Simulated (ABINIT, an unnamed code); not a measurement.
# CsH (Fm-3m): one GW calculation in two programs, part 2 of 2

At matched settings, how closely do two programs agree for CsH (Fm-3m)?

ABINIT 10.8.3.22 (patched build) and the unnamed code; LDA and many-body steps on it, plane waves. Known limits of the many-body steps: not at the basis limit; no spin-orbit coupling.

So far. Step 3 (Screening, 4×4×4 mesh, 47 bands, screening to 114.3 eV): Local fields lower ε∞ by 14 %. Step 4 (ABINIT, norm-conserving, Godby-Needs plasmon pole): The gap on the mesh goes from 1.96 eV to 4.02 eV, a correction of +2.06 eV.

The database entry behind the starting cell differs from later determinations by our own check (0.1 to 0.3 % short, probably kX units), so it need not match the best structure at ambient conditions.

### Step 6. ABINIT, norm-conserving, contour deformation

This step: G0W0 on LDA, plane waves, norm-conserving pseudopotentials.

File run.abi:

```
acell 3*1.0 Angstrom
rprim 
  -0.000000000000 3.188000000000 3.188000000000
  3.188000000000 -0.000000000000 3.188000000000
  3.188000000000 3.188000000000 -0.000000000000
ntypat 2
znucl 55 1
natom 2
typat 1 2
xred 
  0.000000000000 0.000000000000 0.000000000000
  0.500000000000 0.500000000000 0.500000000000
pp_dirpath "pseudos"
pseudos "Cs.upf, H.upf"
ecut 31
ngkpt 4 4 4
nshiftk 1
shiftk 0 0 0
kptopt 1
chksymbreak 0
istwfk *1
occopt 1
irdwfk 1
optdriver 4
nband 47
gwcalctyp 2
ecutsigx 31
symsigma 1
nkptgw 2
kptgw 
  0.5000000000 0.0000000000 0.0000000000
  0.0000000000 0.0000000000 0.0000000000
bdgw 
  3 8
  2 8
ecuteps 4.2
irdscr 1
indata_prefix "in"
outdata_prefix "out"
tmpdata_prefix "tmp"
```

Launch:

```console
> abinit run.abi > log
```

Numbers of over 12 decimals in the logs are rounded to 6 here.

Log:

```text
.Version 10.8.3.22 of ABINIT. v10.8.2 released Aug 2026.

 Symmetries : space group Fm -3 m (#225); Bravais cF (face-center cubic)
[... echo of the input left out ...]
== DATASET  1 ==================================================================
-   mpi_nproc: 1, omp_nthreads: -1 (-1 if OMP is not activated)

--- !DatasetInfo
iteration_state: {dtset: 1, }
dimensions: {natom: 2, nkpt: 8, mband: 47, nsppol: 1, nspinor: 1, nspden: 1, mpw: 3647, }
cutoff_energies: {ecut:  31.0, pawecutdg:  -1.0, }
electrons: {nelect:   1.00000000E+01, charge:   0.00000000E+00, occopt:   1.00000000E+00, tsmear:   1.00000000E-02, }

 SIGMA: Calculation of the GW corrections

 Based on a program developped by R.W. Godby, V. Olevano, G. Onida, and L. Reining.
 Incorporated in ABINIT by V. Olevano, G.-M. Rignanese, and M. Torrent.
.Using double precision arithmetic ; gwpc =  8

[... cell and pseudopotentials left out ...]
--------------------------------------------------------------------------------

 ==== K-mesh for the wavefunctions ====
 Number of points in the irreducible wedge :     8
[... list of points left out ...]
 Together with 48 symmetry operations and time-reversal symmetry
 yields    64 points in the full Brillouin Zone.

 ==== Q-mesh for screening function ====
 Number of points in the irreducible wedge :     8
[... list of points left out ...]
 Together with 48 symmetry operations and time-reversal symmetry
 yields    64 points in the full Brillouin Zone.

 vcoul_init : cutoff-mode = AUXILIARY_FUNCTION
 q-points for optical limit:   1
     1)      0.000010    0.000020    0.000030
 setmesh: FFT mesh size selected  =    45x   45x   45
          total number of points  =        91125

 Number of electrons calculated from density =   10.0000; Expected =   10.0000
[...]
number of omega for Sigma on real axis              0
 max omega for Sigma on real axis  [eV]           0.00
 zcut for avoiding poles [eV]                     0.10

 EPSILON^-1 parameters (SCR file):
 dimension of the eps^-1 matrix on file            169
 dimension of the eps^-1 matrix used               169
 number of plane-waves for wavefunctions          3647
 number of bands                                    47
 number of q-points in IBZ                           8
 number of frequencies                              24
 number of real frequencies                         16
 number of imag frequencies                          8

 matrix elements of self-energy operator (all in [eV])

 Perturbative Calculation

--- !SelfEnergy_ee
iteration_state: {dtset: 1, }
kpoint     : [   0.500,    0.000,    0.000, ]
spin       : 1
KS_gap     :    1.956
QP_gap     :    3.909
Delta_QP_KS:    1.953
data: !SigmaeeData |
     Band     E0 <VxcDFT>   SigX SigC(E0)      Z dSigC/dE  Sig(E)    E-E0       E
        3  -6.239 -12.949 -17.428   2.494   0.771  -0.297 -14.480  -1.531  -7.770
        3   0.000   0.000   0.000   0.017   0.000   0.000   0.013   0.013   0.013
        4  -6.239 -12.949 -17.428   2.494   0.771  -0.297 -14.480  -1.531  -7.770
[...]
--- !SelfEnergy_ee
iteration_state: {dtset: 1, }
kpoint     : [   0.000,    0.000,    0.000, ]
spin       : 1
KS_gap     :    6.878
QP_gap     :    8.900
Delta_QP_KS:    2.022
data: !SigmaeeData |
     Band     E0 <VxcDFT>   SigX SigC(E0)      Z dSigC/dE  Sig(E)    E-E0       E
[...]
8   6.764  -8.085  -3.323  -3.243   0.783  -0.277  -6.896   1.189   7.954
        8   0.000   0.000   0.000  -0.012   0.000   0.000  -0.009  -0.009  -0.009

== END DATASET(S) ==============================================================
================================================================================

 -outvars: echo values of variables after computation  --------
           etotal      0.0000000000E+00
            nband          47
             nkpt           8
          spgroup         225
 [... the other variables as echoed above ...]

 Calculation completed.
```

Hardware: 1 MPI rank of Arm Neoverse V1, shared host.

Numbers from this step:

* G0W0 gap on the points computed: 3.908 eV
* starting gap on the mesh: 1.956 eV
* k of the valence top: 0.5, 0, 0
* k of the conduction bottom: 0.5, 0, 0
* Z at the valence top: 0.744
* Z at the conduction bottom: 0.824
* least direct G0W0 gap on the computed points: 3.908 eV

Against G0W0 in ABINIT (4×4×4 mesh, 47 bands, screening to 114.3 eV, Godby-Needs plasmon pole), the gap moves by −0.111 eV.

### Step 7. The unnamed code, norm-conserving, Godby-Needs plasmon pole

This step: unnamed code; G0W0 on LDA, plane waves, norm-conserving pseudopotentials.

Now the one-shot GW correction: screening in the RPA, then the self-energy of the levels asked for.

File input.yaml:

```yaml
crystal:
  lattice:
    - [0.0, 3.188, 3.188]
    - [3.188, 0.0, 3.188]
    - [3.188, 3.188, 0.0]
  atoms:
    - { symbol: Cs, position: [0.0, 0.0, 0.0] }
    - { symbol: H, position: [0.5, 0.5, 0.5] }
kpoints:
  mp_grid: { grid: [4, 4, 4] }
hamiltonian:
  xc: lda
  pseudopotentials: { kind: nc, accuracy: standard }
scf:
  occupations: { method: fixed }
gw:
  n_empty_bands: 42
  ecut_chi: 114.29
  qp_bands: [v2, c2]
  qp_kpoints: [[0.5, 0.0, 0.0], [0.0, 0.0, 0.0]]
  screening: { model: godby_needs }
  pair_densities: pseudo
  plasmon_pole_fit_frequency: 14.587
basis:
  ecutwfc: 843.55
```

Launch:

```console
> dft run input.yaml --threads 1 --pin off --max-ram 1382MiB --backend cpu --events-out ev --progress --plain --runs-dir out
```

Log:

```text
Warning: basis.ecutwfc = 843.55 eV is below the records' recommended 1006.821291 eV, and the density's cutoff is lower with it unless basis.ecutrho_ratio is high enough to keep the records' density cutoff: compare with a run at a higher cutoff
Engine: dft, aarch64-unknown-linux-gnu
Pseudopotentials: kind: nc
Pseudopotential: Cs, nc, valence charge 9, recommended cutoff 653.07327 eV (normal), Cs.nc.paw (PseudoDojo's, or run here from an input of PseudoDojo's; its table is named by hamiltonian.pseudopotentials.accuracy)
Pseudopotential: H, nc, valence charge 1, recommended cutoff 1006.821291 eV (normal), H.nc.paw (PseudoDojo's, or run here from an input of PseudoDojo's; its table is named by hamiltonian.pseudopotentials.accuracy)
Functional definition: SPW92
  exchange = slater_x
  correlation = pw_c
Crystal: 2 atoms, lattice volume = 64.801 Å³
Basis set: ecut = 843.55 eV, 3647 PW (Γ)
Bands: 9, of which v1, the nominal top of the filled ones, is band 5 counted from 1 (4 counted from 0)
Symmetry: 48 space group operations
Space group: Fm-3m (ITA 225), of the structure as read, at distance tolerance 4.0e-5 Å
k-points: 8 of 64
Non-local potential: Cs, projectors of the file, l = 0: 2, l = 1: 2, l = 2: 2, l = 3: 2
Non-local potential: H, projectors of the file, l = 0: 2, l = 1: 1
Initial density: superposition of atomic densities (chi_scale 0.1, normalization cell, long waves kept (reshape's long-wave potential 0.00 eV rms))
Initial wavefunctions: pseudopotential atomic-orbital guess
Functional: x = slater, c = lda
SCF iter   1: F=—  HF=-654.326448 eV  |F-HF|=—  |Δ(HF+E_count)|=         —  Δρ=3.53e-2  dr2=1.42e0  ethr=3.10e-3  ⟨swp⟩=5.4  Hψ=488  notcnv=0  defer=11
preconditioner: auto → none  [insulator: Δε(μ)=3.334 eV  Ē_g=11.139 eV  n_scr=14 (ndim 8)  ℏωp=13.0 eV  f_vac=0.000  ε∞_Penn≈2.4]
SCF iter   2: F=—  HF=-653.802275 eV  |F-HF|=—  |Δ(HF+E_count)|=   5.24e-1  Δρ=5.42e-3  dr2=3.32e-2  ethr=3.10e-3  ⟨swp⟩=2.9  Hψ=179  notcnv=0  defer=12
SCF iter   3: F=—  HF=-653.802686 eV  |F-HF|=—  |Δ(HF+E_count)|=   4.11e-4  Δρ=2.81e-3  dr2=4.42e-3  ethr=3.32e-4  ⟨swp⟩=2.1  Hψ=156  notcnv=0  defer=13
SCF iter   4: F=—  HF=-653.804265 eV  |F-HF|=—  |Δ(HF+E_count)|=   1.58e-3  Δρ=4.40e-4  dr2=1.47e-4  ethr=4.42e-5  ⟨swp⟩=2.2  Hψ=96  notcnv=0  defer=13
SCF iter   5: F=—  HF=-653.804252 eV  |F-HF|=—  |Δ(HF+E_count)|=   1.24e-5  Δρ=7.32e-5  dr2=2.05e-6  ethr=1.47e-6  ⟨swp⟩=2.2  Hψ=121  notcnv=0  defer=13
SCF iter   6: F=-653.804253 eV  HF=-653.804253 eV  |F-HF|=3.08e-8  |Δ(HF+E_count)|=   3.59e-7  Δρ=7.76e-6  dr2=4.68e-8  ethr=1.00e-9  ⟨swp⟩=9.8  Hψ=660  notcnv=0
SCF 1 converged in 6 iterations: F = -653.804253 eV  dr2 = 4.68e-8
NSCF: frozen V_eff on 8 k-points
G₀W₀ screening: q 1/8
[... further progress lines ...]
NSCF: frozen V_eff on 1 k-points
SCF converged after 6 iterations
Free energy (F): -653.804253 eV
Harris-Foulkes:  -653.804253 eV  (|F-HF|=3.08e-8)
Internal energy: -653.804253 eV  (E = F + TS)
E sigma→0 (E₀):  -653.804253 eV
Fermi energy:    3.123473 eV
--- Per-component energies (eV) ---
  E_band       = -62.529660
  E_kinetic    = 153.725617
  E_local      = -342.276044  (includes V_loc(G=0)·N_el)
  E_nonlocal   = 89.941459
  E_hartree    = 87.095522
  E_xc         = -195.606078
  E_vxc        = -138.115028  (∫ρ·V_xc dr)
  E_ewald      = -446.684729
  E_smearing   = -0.000000  (= −TS)
  E_closure    = 0.000000  (closes the sum)
  Σ components = -653.804253   (vs F -653.804253, Δ=0.00e0)
--- Band table (eV; the first three rows and the last of 8) ---
  k-point 0: bands = ["-18.3940", "-4.7713", "-4.7713", "-4.7713", "1.2608", "8.1360", "8.1360", "8.1360", "8.7911"]
  k-point 1: bands = ["-18.3550", "-5.2407", "-4.8203", "-4.8203", "2.1185", "6.4830", "8.1729", "8.1729", "8.7172"]
  k-point 2: bands = ["-18.3154", "-5.6397", "-4.8680", "-4.8680", "3.1235", "5.0762", "7.6994", "7.6994", "9.9568"]
  k-point 7: bands = ["-18.2900", "-5.2935", "-5.2935", "-5.0983", "2.3733", "7.0352", "7.0352", "8.0687", "11.3844"]
--- G₀W₀: ω_p = 14.5870 eV, 64 q-points, 42 empty bands' worth ---
  eigenvalues of the whole cell's RPA ε∞ on this k-mesh (on a slab, of 1 + 4πα/V) = 3.2464, 3.2464, 3.2464; static W/v taken at q = 0 is 0.308038
  GN-PPA: 439460/2094397 pairs with Re ω̃² < 0 across q-mesh
  bands read: the sum over 47 bands ends inside a degenerate multiplet in 1 slot, whose members it reads at an even weight; the widest, k=0: bands 47 to 49 (counted from 1) at 1/3 each
    ik  band        ε_KS         Σx   Σc(E_QP)       V_xc       Z   E_QP_lin       E_QP  E_QP is
     0     4     -4.7713   -17.6073     3.0520   -13.0453  0.7819    -6.3120    -6.2813  root
     0     5      1.2608   -11.9230     2.3138    -8.4090  0.7675     0.0527     0.0607  root
     0     6      8.1360    -3.3238    -3.5352    -8.0853  0.8199     9.3840     9.3623  root
     0     7      8.1360    -3.3238    -3.5352    -8.0853  0.8199     9.3840     9.3623  root
     2     4     -4.8680   -17.5304     3.0667   -12.9489  0.7817    -6.4142    -6.3827  root
     2     5      3.1235   -13.4382     2.1577   -10.1425  0.7729     1.9707     1.9855  root
     2     6      5.0762    -2.8207    -3.0829    -6.8083  0.8311     5.9883     5.9808  root
     2     7      7.6994    -3.5838    -3.3258    -8.0868  0.8208     8.8905     8.8766  root
```

Run time: 7.3 s. Hardware: 1 thread; peak memory 0.34 GiB.

In the SCF lines HF is the Harris–Foulkes energy and dr2 the Hartree energy of the density residual, in eV; the loop may stop once dr2 is under the threshold and the program's other checks hold. Hψ counts applications of the Hamiltonian.

Numbers from this step:

| Quantity | Value |
| --- | --- |
| G0W0 gap on the points computed | 3.995 eV |
| starting gap on the mesh | 1.953 eV |
| Z at the valence top | 0.7729 |
| Z at the conduction bottom | 0.8311 |
| k of the valence top | 0, 0, -0.5 |
| k of the conduction bottom | 0, 0, -0.5 |
| gap by the linearised equation | 4.018 eV |

Against G0W0 in ABINIT (4×4×4 mesh, 47 bands, screening to 114.3 eV, Godby-Needs plasmon pole), the gap moves by −0.024 eV.

### Step 8. The unnamed code, PAW, contour deformation

This step: G0W0 on LDA, plane waves, PAW.

input.yaml, the sections that differ from step 7:

```yaml
hamiltonian:
  xc: lda
gw:
  n_empty_bands: 42
  ecut_chi: 114.29
  qp_bands: [v2, c2]
  qp_kpoints: [[0.5, 0.0, 0.0], [0.0, 0.0, 0.0]]
  screening: { model: contour_deformation }
# crystal, kpoints, scf: as in step 7
# basis: removed
```

Log:

```text
[...]
Crystal: 2 atoms, lattice volume = 64.801 Å³
Basis set: ecut = 420 eV, 1243 PW (Γ)
Bands: 9, of which v1, the nominal top of the filled ones, is band 5 counted from 1 (4 counted from 0)
Symmetry: 48 space group operations
[...]
k-points: 8 of 64
[...]
SCF iter   1: F=—  HF=-5520.904122 eV  |F-HF|=—  |Δ(HF+E_count)|=         —  Δρ=7.66e-3  dr2=4.11e-2  ethr=1.77e-3  ⟨swp⟩=4.1  Hψ=459  notcnv=0  defer=13
[...]
SCF iter   6: F=-5520.889522 eV  HF=-5520.889522 eV  |F-HF|=1.60e-10  |Δ(HF+E_count)|=   5.45e-9  Δρ=1.23e-6  dr2=4.88e-10  ethr=1.20e-10  ⟨swp⟩=3.2  Hψ=400  notcnv=0
SCF 1 converged in 6 iterations: F = -5520.889522 eV  dr2 = 4.88e-10
[...]
NSCF: frozen V_eff on 8 k-points
G₀W₀ screening: q 1/8
[... further progress lines ...]
[...]
SCF converged after 6 iterations
Free energy (F): -5520.889522 eV
[...]
Internal energy: -5520.889522 eV  (E = F + TS)
E sigma→0 (E₀):  -5520.889522 eV
Fermi energy:    3.095026 eV
[...]
--- Band table (eV; the first three rows and the last of 8) ---
[...]
--- G₀W₀: contour deformation, 6 samples at zero and on the imaginary axis and 3 off it, 64 q-points, 42 empty bands' worth ---
[...]
0     4     -4.7956   -21.6105     3.0601   -17.3966  0.7711    -6.0226    -5.9494  root
     0     5      1.2309   -12.4803     2.5548    -9.0374  0.7000     0.2913     0.3428  root
     0     6      8.1024    -4.2393    -3.7031    -9.1852  0.7692     9.4369     9.3451  root
     0     7      8.1024    -4.2393    -3.7031    -9.1852  0.7692     9.4369     9.3451  root
     2     4     -4.8925   -21.4678     3.0817   -17.2283  0.7628    -6.1201    -6.0503  root
     2     5      3.0950   -14.0862     2.2890   -10.8570  0.7343     2.1212     2.1548  root
     2     6      5.0449    -3.5610    -3.1196    -7.6660  0.8057     6.0630     6.0303  root
     2     7      7.6661    -4.3650    -3.4153    -9.0243  0.7877     8.9824     8.9099  root
```

The job ended after 4.6 s (1 thread; peak memory 0.28 GiB).

This step gave:

```yaml
g0w0_gap_on_the_points_computed: 3.875 eV
starting_gap_on_the_mesh: 1.950 eV
z_at_the_valence_top: 0.7343
z_at_the_conduction_bottom: 0.8057
k_of_the_valence_top: 0, 0, -0.5
k_of_the_conduction_bottom: 0, 0, -0.5
gap_by_the_linearised_equation: 3.942 eV
```

Against G0W0 in ABINIT (4×4×4 mesh, 47 bands, screening to 114.3 eV, contour deformation), the gap moves by −0.033 eV.

### Step 9. The unnamed code, norm-conserving, contour deformation

This step: G0W0 on LDA, plane waves, norm-conserving pseudopotentials.

Edit input.yaml of step 8 so:

```diff
@@ -12,2 +12,3 @@
   xc: lda
+  pseudopotentials: { kind: nc, accuracy: standard }
 scf:
@@ -20 +21,4 @@
   screening: { model: contour_deformation }
+  pair_densities: pseudo
+basis:
+  ecutwfc: 843.55
```

Log:

```text
[...]
Crystal: 2 atoms, lattice volume = 64.801 Å³
Basis set: ecut = 843.55 eV, 3647 PW (Γ)
Bands: 9, of which v1, the nominal top of the filled ones, is band 5 counted from 1 (4 counted from 0)
Symmetry: 48 space group operations
[...]
k-points: 8 of 64
[...]
0     6      8.1360    -3.3238    -3.6866    -8.0853  0.7673     9.2768     9.2110  root
     0     7      8.1360    -3.3238    -3.6866    -8.0853  0.7673     9.2768     9.2110  root
     2     4     -4.8680   -17.5304     3.1279   -12.9489  0.7590    -6.4512    -6.3215  root ?
     2     5      3.1235   -13.4382     2.2924   -10.1425  0.7341     2.0809     2.1202  root
     2     6      5.0762    -2.8207    -3.1107    -6.8083  0.8053     5.9774     5.9531  root
     2     7      7.6994    -3.5838    -3.4055    -8.0868  0.7861     8.8478     8.7969  root
[key lines of the parts left out:]
SCF converged after 6 iterations
Free energy (F): -653.804253 eV
Fermi energy:    3.123473 eV
```

Wall time 7.5 s (1 thread); peak memory 0.28 GiB.

Numbers from this step:

```
G0W0 gap on the points computed : 3.833 eV
starting gap on the mesh        : 1.953 eV
k of the valence top            : 0, 0, -0.5
k of the conduction bottom      : 0, 0, -0.5
gap by the linearised equation  : 3.897 eV
```

Against G0W0 in ABINIT (4×4×4 mesh, 47 bands, screening to 114.3 eV, contour deformation), the gap moves by −0.075 eV.

### Step 10. Side by side

Times are wall times on the hardware named with each run, good to a factor of about two.

```csv
run,mesh,bands,screening cutoff (eV),DFT gap (eV),gap on the mesh (eV),direct (eV),ε∞ used,time
"ABINIT, norm-conserving, Godby-Needs plasmon pole",4×4×4,47,114.3,1.956,4.019,4.019,3.24,-
"ABINIT, norm-conserving, contour deformation",4×4×4,47,114.3,1.956,3.908,3.908,3.25,-
"unnamed code, norm-conserving, Godby-Needs plasmon pole",4×4×4,47,114.29,1.953,3.995,-,3.25,7.3 s
"unnamed code, PAW, contour deformation",4×4×4,47,114.29,1.950,3.875,-,3.25,4.6 s
"unnamed code, norm-conserving, contour deformation",4×4×4,47,114.29,1.953,3.833,-,3.25,7.5 s
```

### Step 11. What came out

```yaml
abinit_norm_conserving_godby_needs_plasmon_pole: 4.019 eV
abinit_norm_conserving_contour_deformation: 3.908 eV
dft_norm_conserving_godby_needs_plasmon_pole: 3.995 eV
dft_paw_contour_deformation: 3.875 eV
dft_norm_conserving_contour_deformation: 3.833 eV
known_limits: not at the basis limit; no spin-orbit coupling
```

In words: unnamed code, norm-conserving, Godby-Needs plasmon pole lies −0.024 eV from ABINIT, norm-conserving, Godby-Needs plasmon pole; the starts differ by −0.004 eV and the shifts by −0.020 eV. The unnamed code solves the quasiparticle equation for its root while ABINIT linearises it; linearised, the unnamed code gives 4.018 eV, −0.001 eV from ABINIT. The unnamed code, PAW, contour deformation lies −0.033 eV from ABINIT, norm-conserving, contour deformation; the starts differ by −0.006 eV and the shifts by −0.026 eV. The unnamed code solves the quasiparticle equation for its root while ABINIT linearises it; linearised, the unnamed code gives 3.942 eV, +0.034 eV from ABINIT. The unnamed code, norm-conserving, contour deformation lies −0.075 eV from ABINIT, norm-conserving, contour deformation; the starts differ by −0.004 eV and the shifts by −0.072 eV. The unnamed code solves the quasiparticle equation for its root while ABINIT linearises it; linearised, the unnamed code gives 3.897 eV, −0.011 eV from ABINIT. Rows with PAW differ in potentials and in the treatment of core-valence exchange; only pairs with norm-conserving files and the same frequency model test the programs themselves. The unnamed code builds its density on the GW mesh itself and its time holds the whole chain; ABINIT read a density from a denser mesh. Bands and cutoff are finite, so the gap is not at the basis limit. The miss can reach some tenths of an eV and take either sign; the mesh is an error of its own. In the G0W0 runs levels were corrected at 2 k points alone, so a gap called «on the mesh» is the least over those, and an edge elsewhere would be missed. The many-body steps are scalar-relativistic: spin-orbit coupling is not in them.

[Paths, hosts, dates, memory and timing lines, banners, echoed tables and standing remarks are left out of the program output.]

[Logs are printed without paths, hosts, clocks, repeated set-up lines and the standing remarks that a program may print on its own settings, such as how far it seeks lower states.]

[Runs of the session that timed out or met a known fault of the program may be left out.]

[Hosts, paths, dates, database ids (printed as entryN), source tags and the programs' standing remarks are cut or masked in the printed files.]

[G0W0 gaps are taken among the corrected bands and points alone; a level outside them can change the order at an edge.]

[Where the unnamed code stands beside ABINIT at settings called matched, ABINIT's density can come from a denser mesh and the files from another edition; pairs whose starting gaps differed by over 0.03 eV were left out, so agreement reads better than it is.]
